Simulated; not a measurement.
**One crystal, many levels of theory: V2O5 (layers cut from the bulk crystal)**

Wanted: a ladder of band gaps for V2O5 (layers cut from the bulk crystal), from density functionals to G0W0.

Main program and level: unnamed code; density functionals, hybrids and G0W0, plane waves, PAW.

Most raw output is cut from this account.

## Step 1: The structure

The cell holds 14 atoms: 10 O and 4 V. Its edges and angles: a = 6.232 Å, b = 6.445 Å, c = 32.300 Å, α = 90.0°, β = 90.0°, γ = 75.5°. It derives from V2O5. Vacuum lies along c.

The structure was relaxed with PBEsol-D3(BJ). The runs that relaxed it are not among those shown. The Coulomb interaction is cut off across the vacuum.

The logs state that the PAW files were generated under PBE.

## Step 2: PBEsol on the 4×4×1 mesh

Levels along a band path and on the mesh show where this functional puts the band edges.

This step: DFT, PBEsol, plane waves, PAW; PAW set soft_1.

Contents of input.yaml:

```yaml
crystal:
  lattice:
    - [6.2321272406, 0.0138519239, 0.0]
    - [1.6050157544, 6.2422893518, 0.0]
    - [0.0, 0.0, 32.3]
  atoms:
    - { symbol: O, position: [0.6548563055, 0.8853358069, 0.4299229422] }
    - { symbol: O, position: [0.9652492083, 0.307019585, 0.4410496874] }
    - { symbol: O, position: [0.0088111111, 0.8787485282, 0.4777852016] }
    - { symbol: V, position: [0.7191148331, 0.8830084327, 0.4767225207] }
    - { symbol: V, position: [0.8686038878, 0.3376915269, 0.486295923] }
    - { symbol: O, position: [0.659620787, 0.1868788248, 0.4930962243] }
    - { symbol: O, position: [0.7583868568, 0.6100831308, 0.4948866658] }
    - { symbol: O, position: [0.3379892575, 0.5249390607, 0.5051133342] }
    - { symbol: O, position: [0.4367553273, 0.9481433666, 0.5069037757] }
    - { symbol: V, position: [0.2277722265, 0.7973306645, 0.513704077] }
    - { symbol: V, position: [0.3772612812, 0.2520137588, 0.5232774793] }
    - { symbol: O, position: [0.0875650032, 0.2562736632, 0.5222147984] }
    - { symbol: O, position: [0.131126906, 0.8280026064, 0.5589503126] }
    - { symbol: O, position: [0.4415198088, 0.2496863845, 0.5700770578] }
  periodic: [true, true, false]
kpoints:
  mp_grid: { grid: [4, 4, 1] }
  band_path:
    path: [[0, 0, 0], [0.5, 0, 0], [0.5, 0.5, 0], [0, 0.5, 0], [0, 0, 0]]
    npoints: 10
hamiltonian:
  xc: pbesol
  pseudopotentials: { kind: paw, paw: { folder: soft_1 }, xc_functional: pbe }
scf:
  occupations: { method: fermi_dirac, width: 0.02 }
  n_extra_bands: 8
output:
  eigenvalues: true
  forces: true
  stress: true
  write_density: true
  write_potential: true
  elf: true
  volumetric_format: npy
```

On the command line:

```sh
$ dft run input.yaml --threads 2 --pin off --max-ram 73728MiB --backend cuda --events-out ev --progress --plain --runs-dir out --devices 1 --max-vram 13GiB
```

It took 16 s on 1 × NVIDIA H100 80GB HBM3 (shared by 6 runs) with 2 threads of AMD EPYC 7R13 (Zen 3), shared host; peak memory 1.5 GiB; 18 s of CPU time.

Numbers from this step:

| Property | Result |
| --- | --- |
| filled bands | 56 |
| gap | 2.293 eV |
| valence top at | S |
| conduction bottom at | k = (0.500, 0.400, 0.000) |
| least direct gap | 2.302 eV |
| cell height | 32.3 Å |
| thickness between outer atoms | 4.527 Å |
| ionisation potential (top face) | 8.878 eV |
| electron affinity (top face) | 6.586 eV |

Over mesh and path the gap is 2.293 eV, from k = (0.500, 0.500, 0.000) to k = (0.500, 0.400, 0.000). The least direct gap found is 2.302 eV, at k = (0.500, 0.450, 0.000). On the 4×4×1 mesh alone the same run gives 2.310 eV, so that mesh misses an edge of PBEsol: 2.310 − 2.293 = +0.017 eV. The program's warnings for this run: xc potential rough in thin density.

## Step 3: PBEsol+SOC on the 4×4×1 mesh

This run has two-component orbitals with spin-orbit coupling.

This step: DFT, PBEsol with spin-orbit coupling, plane waves, PAW; PAW set soft_1.

input.yaml: that of step 2 with these lines changed.

```diff
@@ -24,10 +24,19 @@
   band_path:
-    path: [[0, 0, 0], [0.5, 0, 0], [0.5, 0.5, 0], [0, 0.5, 0], [0, 0, 0]]
-    npoints: 10
+    path:
+      - [0.0, 0.0, 0.0]
+      - [0.5, 0.0, 0.0]
+      - [0.5, 0.5, 0.0]
+      - [0.0, 0.5, 0.0]
+      - [0.5, 0.4, 0.0]
+      - [0.5, 0.45, 0.0]
+    npoints: 1
 hamiltonian:
   xc: pbesol
-  pseudopotentials: { kind: paw, paw: { folder: soft_1 }, xc_functional: pbe }
+  pseudopotentials: { kind: paw_fr, paw: { folder: soft_1 }, xc_functional: pbe }
 scf:
-  occupations: { method: fermi_dirac, width: 0.02 }
-  n_extra_bands: 8
+  occupations: { method: fixed }
+  n_extra_bands: 16
+magnetization:
+  noncollinear: true
+  spin_orbit: true
 output:
```

It took 15 s on 1 × NVIDIA H100 80GB HBM3 (shared by 6 runs) with 2 threads; peak memory 2.9 GiB; 19 s of CPU time.

This step gave:

```
gap                             : 2.292 eV
valence top at                  : S
conduction bottom at            : k = (0.500, 0.400, 0.000)
least direct gap                : 2.302 eV
cell height                     : 32.3 Å
thickness between outer atoms   : 4.527 Å
ionisation potential (top face) : 8.878 eV
electron affinity (top face)    : 6.586 eV
```

Over mesh and listed points the gap is 2.292 eV, from k = (0.500, 0.500, 0.000) to k = (0.500, 0.400, 0.000). The least direct gap found is 2.302 eV, at k = (0.500, 0.450, 0.000). On the 4×4×1 mesh alone the same run gives 2.310 eV, so that mesh misses an edge of PBEsol+SOC: 2.310 − 2.292 = +0.018 eV. PBEsol+SOC against PBEsol: 2.292 − 2.293 = −0.001 eV, with the same mesh, set of files (read in its fully relativistic form for the spin-orbit run) and cutoff, and both edges at the same k points. The spin-orbit run sees mesh and listed points alone, so its gap is an upper bound: the coupling can move an edge off these points, and the change over the zone, its sign included where it is small, is not known. The program's warnings for this run: xc potential rough in thin density.

## Step 4: HSE06 on the 4×4×1 mesh

HSE06 mixes in a quarter of exact exchange at short range.

This step: DFT, HSE06, plane waves, PAW; PAW set soft_1.

input.yaml: that of step 3 with these lines changed.

```diff
@@ -33,17 +33,8 @@
 hamiltonian:
-  xc: pbesol
-  pseudopotentials: { kind: paw_fr, paw: { folder: soft_1 }, xc_functional: pbe }
+  xc: hse06
+  pseudopotentials: { kind: paw, paw: { folder: soft_1 } }
 scf:
   occupations: { method: fixed }
-  n_extra_bands: 16
-magnetization:
-  noncollinear: true
-  spin_orbit: true
+  n_extra_bands: 8
 output:
   eigenvalues: true
-  forces: true
-  stress: true
-  write_density: true
-  write_potential: true
-  elf: true
-  volumetric_format: npy
```

Run time: 2.8 min. Hardware: 1 × NVIDIA H100 80GB HBM3 (shared by 6 runs) with 2 threads; peak memory 3.3 GiB; 3.9 min of CPU time.

Numbers from this step:

```yaml
gap: 3.795 eV
valence_top_at: S
conduction_bottom_at: k = (0.500, 0.400, 0.000)
least_direct_gap: 3.798 eV
ionisation_potential_top_face: 9.903 eV
electron_affinity_top_face: 6.108 eV
exact_exchange_fraction: 0.25
```

Over mesh and listed points the gap is 3.795 eV, from k = (0.500, 0.500, 0.000) to k = (0.500, 0.400, 0.000). The least direct gap found is 3.798 eV, at k = (0.500, 0.500, 0.000). On the 4×4×1 mesh alone the same run gives 3.798 eV, so that mesh misses an edge of HSE06: 3.798 − 3.795 = +0.003 eV. HSE06 against PBEsol: 3.795 − 2.293 = +1.502 eV, with the same mesh, files and cutoff, and both edges at the same k points. The program's warnings for this run: metallic iterate.

## Step 5: G0W0@PBEsol, 4×4×1 mesh, 1494 empty bands, screening to 65 eV, PAW set soft_1 files

G0W0 replaces the xc potential by a self-energy built once from the orbitals of the start. Levels are corrected in the window of bands that the input names, at points of the mesh.

This step: G0W0 on PBEsol, plane waves, PAW; PAW set soft_1.

input.yaml: that of step 4 with these lines changed.

```diff
@@ -23,18 +23,13 @@
   mp_grid: { grid: [4, 4, 1] }
-  band_path:
-    path:
-      - [0.0, 0.0, 0.0]
-      - [0.5, 0.0, 0.0]
-      - [0.5, 0.5, 0.0]
-      - [0.0, 0.5, 0.0]
-      - [0.5, 0.4, 0.0]
-      - [0.5, 0.45, 0.0]
-    npoints: 1
 hamiltonian:
-  xc: hse06
-  pseudopotentials: { kind: paw, paw: { folder: soft_1 } }
+  xc: pbesol
+  pseudopotentials: { kind: paw, paw: { folder: soft_1 }, xc_functional: pbe }
 scf:
   occupations: { method: fixed }
-  n_extra_bands: 8
-output:
-  eigenvalues: true
+  convergence: { dr2_threshold: 1.0e-10 }
+gw:
+  n_empty_bands: 1494
+  ecut_chi: 65.0
+  qp_bands: [v4, c4]
+  qp_kpoints: band_edges
+  screening: { model: contour_deformation }
```

Wall time 2.7 min (1 × NVIDIA H100 80GB HBM3 (shared by 6 runs) with 2 threads); peak memory 12 GiB.

Numbers from this step:

| Property | Result |
| --- | --- |
| bands summed | 1550 |
| plane waves in the screening matrix | 1481 |
| G0W0 gap over the corrected points | 4.867 eV |
| k of the valence top | -0.5, -0.5, 0 |
| k of the conduction bottom | -0.5, -0.5, 0 |
| starting gap on the mesh | 2.310 eV |
| Z at the valence top | 0.7079 |
| Z at the conduction bottom | 0.7102 |
| least direct G0W0 gap over the corrected points | 4.867 eV |

Over all 10 irreducible mesh points the G0W0 gap is 4.867 eV, direct, at k = (-0.500, -0.500, 0.000). The PBEsol gap of this run on the mesh is 2.310 eV. The two states that bound the G0W0 gap lie that far apart at the start, so the correction of the gap is 4.867 − 2.310 = +2.557 eV. The program's warnings for this run: metallic iterate. The program marks 40 of the 80 corrected levels as in doubt (energies apart), among them the conduction bottom.

## Step 6: Gap and time by level

Each gap is the least one over the points named; times are wall times on shared hosts, not benchmarks. A G0W0 time includes the run's own self-consistent start. Runs with listed points see these and the mesh alone, so an edge that moves elsewhere is missed. Rows marked * are further runs, not shown as steps, whose inputs differ from the G0W0 step on the same start in the columns given; solver thresholds can differ too. Rows marked ? have an edge level that the program doubts. Symmetry makes (0.500, 0.500, 0.000) and (-0.500, -0.500, 0.000) one point.

| level | mesh | files, cutoff | bands summed, screening | points | gap (eV) | valence top | conduction bottom | least direct gap (eV) | time |
| --- | --- | --- | --- | --- | --- | --- | --- | --- | --- |
| PBEsol | 4×4×1 | soft_1 PAW, 420 eV | - | mesh and path | 2.293 | (0.500, 0.500, 0.000) | (0.500, 0.400, 0.000) | 2.302 | 16 s |
| PBEsol+SOC | 4×4×1 | soft_1 PAW, 420 eV | - | mesh and listed points | 2.292 | (0.500, 0.500, 0.000) | (0.500, 0.400, 0.000) | 2.302 | 15 s |
| HSE06 | 4×4×1 | soft_1 PAW, 420 eV | - | mesh and listed points | 3.795 | (0.500, 0.500, 0.000) | (0.500, 0.400, 0.000) | 3.798 | 2.8 min |
| G0W0@PBEsol*? | 4×4×1 | soft_1 PAW, 420 eV | 671, 36 eV | all 10 irreducible mesh points | 5.245 | (-0.500, -0.500, 0.000) | (-0.500, -0.500, 0.000) | 5.245 | 77 s |
| G0W0@PBEsol? | 4×4×1 | soft_1 PAW, 420 eV | 1550, 65 eV | all 10 irreducible mesh points | 4.867 | (-0.500, -0.500, 0.000) | (-0.500, -0.500, 0.000) | 4.867 | 2.7 min |

## Step 7: Summary of results

```json
{"PBEsol, over mesh and path": "2.293 eV", "PBEsol+SOC, over mesh and listed points": "2.292 eV", "HSE06, over mesh and listed points": "3.795 eV", "G0W0@PBEsol (1550 bands, 4×4×1), over all 10 irreducible mesh points": "4.867 eV", "known limits": "finite bands, screening cutoff and k mesh; no spin-orbit coupling in G0W0; no spin polarisation; screening cutoff under 40 eV in some runs"}
```

The rows run from 2.292 eV (PBEsol+SOC) to 5.245 eV (G0W0@PBEsol (671 bands, 4×4×1)). They differ in bands and screening cutoff of G0W0 and the points over which the gap was sought as well as in level, so only pairs that share these are like for like. PBEsol+SOC against PBEsol: 2.292 − 2.293 = −0.001 eV, with the same mesh, set of files (read in its fully relativistic form for the spin-orbit run) and cutoff, and both edges at the same k points. The spin-orbit run sees mesh and listed points alone, so its gap is an upper bound: the coupling can move an edge off these points, and the change over the zone, its sign included where it is small, is not known. HSE06 against PBEsol: 3.795 − 2.293 = +1.502 eV, with the same mesh, files and cutoff, and both edges at the same k points. G0W0@PBEsol (1550 bands, 4×4×1) moves the gap of its own start on the mesh by 4.867 − 2.310 = +2.557 eV, between the same two levels. Over mesh and path, PBEsol puts the conduction bottom at k = (0.500, 0.400, 0.000), where no G0W0 correction was computed. The G0W0 gap over the whole zone is therefore not known from this run; at its settings it can only be equal to or under the 4.867 eV found, and no correction is carried over from another point. For the start itself the gap is 2.293 eV over mesh and path and 2.310 eV on the mesh of the G0W0 run. What spin-orbit coupling does to the G0W0 levels was not computed, so no sum with the G0W0 gap is formed. For G0W0@PBEsol: from 671 bands and 36 eV to 1550 bands and 65 eV the gap moves by 4.867 − 5.245 = −0.378 eV; bands and screening cutoff rise together, so their parts are not told apart. The states that bound the gap change along the series, so no limit is drawn and it is not known. For G0W0@PBEsol (1550 bands, 4×4×1): the program's warnings for this run: metallic iterate. The program marks 40 of the 80 corrected levels as in doubt (energies apart), among them the conduction bottom. For the further run with 671 bands on the 4×4×1 mesh, the program warns: metallic iterate. The G0W0 runs are scalar-relativistic. The runs have no spin polarisation, and the cell holds V; whether a magnetic state lies lower is not shown here. Where d states form a band edge, one-shot GW is known to depend on its start; the orbital character of the edges was not analysed here. No pair of G0W0 runs that differ in the mesh alone is shown (4×4×1 is a supercell whose nearest images lie 25 Å apart), so the error from the mesh is not known here. G0W0 is shown with one set of atomic data (soft_1 PAW), so the error from the files is not known here. A screening cutoff under 40 eV is crude: G0W0@PBEsol with 671 bands at 36 eV.

[Paths, hosts, dates, memory and timing lines, banners, echoed tables and standing remarks are left out of the program output.]

[Logs are printed without paths, hosts, clocks, repeated set-up lines and the standing remarks that a program may print on its own settings, such as how far it seeks lower states.]

[Runs of the session that timed out or met a known fault of the program may be left out.]

[Cells called generated may have been cut or substituted from an entry of the Crystallography Open Database or the Materials Project.]

[Hosts, paths, dates, database ids (printed as entryN), source tags and the programs' standing remarks are cut or masked in the printed files.]
